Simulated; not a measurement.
Rows from a G0W0 calculation on Ta3SBr7 (layers cut from the bulk crystal) (G0W0 on PBEsol, plane waves, PAW; 3×3×1 mesh, 1016 empty bands, screening to 50 eV), in eV. Spin-orbit coupling is left out.

| row | k | band | start | Σx | Σc at the solution | Vxc |
| --- | --- | --- | --- | --- | --- | --- |
| A | (0.333, 0.333, 0.000) | c1 | -4.115 | -12.646 | -3.329 | -17.024 |
| B | (0.000, 0.333, 0.000) | v1 | -5.121 | -18.071 | 0.866 | -17.005 |
| C | (0.000, 0.333, 0.000) | c2 | -3.052 | -12.430 | -4.471 | -17.757 |
| D | (0.333, 0.333, 0.000) | v1 | -5.097 | -18.511 | 0.913 | -17.430 |
| E | (0.333, 0.333, 0.000) | c2 | -3.258 | -12.504 | -4.543 | -17.941 |
| F | (0.000, 0.333, 0.000) | c1 | -4.151 | -12.464 | -3.605 | -16.880 |

**Question.** Give the quasiparticle energies and the shift of each level.

The quasiparticle equation reads E = start + Σx + Σc(E) − Vxc.

| row | E (eV) | shift (eV) |
| --- | --- | --- |
| A | -3.067 | +1.048 |
| B | -5.321 | −0.200 |
| C | -2.196 | +0.856 |
| D | -5.265 | −0.168 |
| E | -2.364 | +0.893 |
| F | -3.340 | +0.810 |

The gap over the computed points goes from 0.95 eV to 1.93 eV.

Limits: not at the basis limit; coarse mesh for a sheet; no spin-orbit coupling.

Cost of the run (G0W0, PBEsol, Ta3SBr7, 11 atoms, k-mesh 3×3×1, cutoff 420 eV, 1016 empty bands, screening cutoff 50 eV, contour deformation): 8.7 min of wall time on 8 threads of Arm Neoverse V2, shared host.

[Runs of the session that timed out or met a known fault of the program may be left out.]

[Cells called generated may have been cut or substituted from an entry of the Crystallography Open Database or the Materials Project.]

[Hosts, paths, dates, database ids (printed as entryN), source tags and the programs' standing remarks are cut or masked in the printed files.]
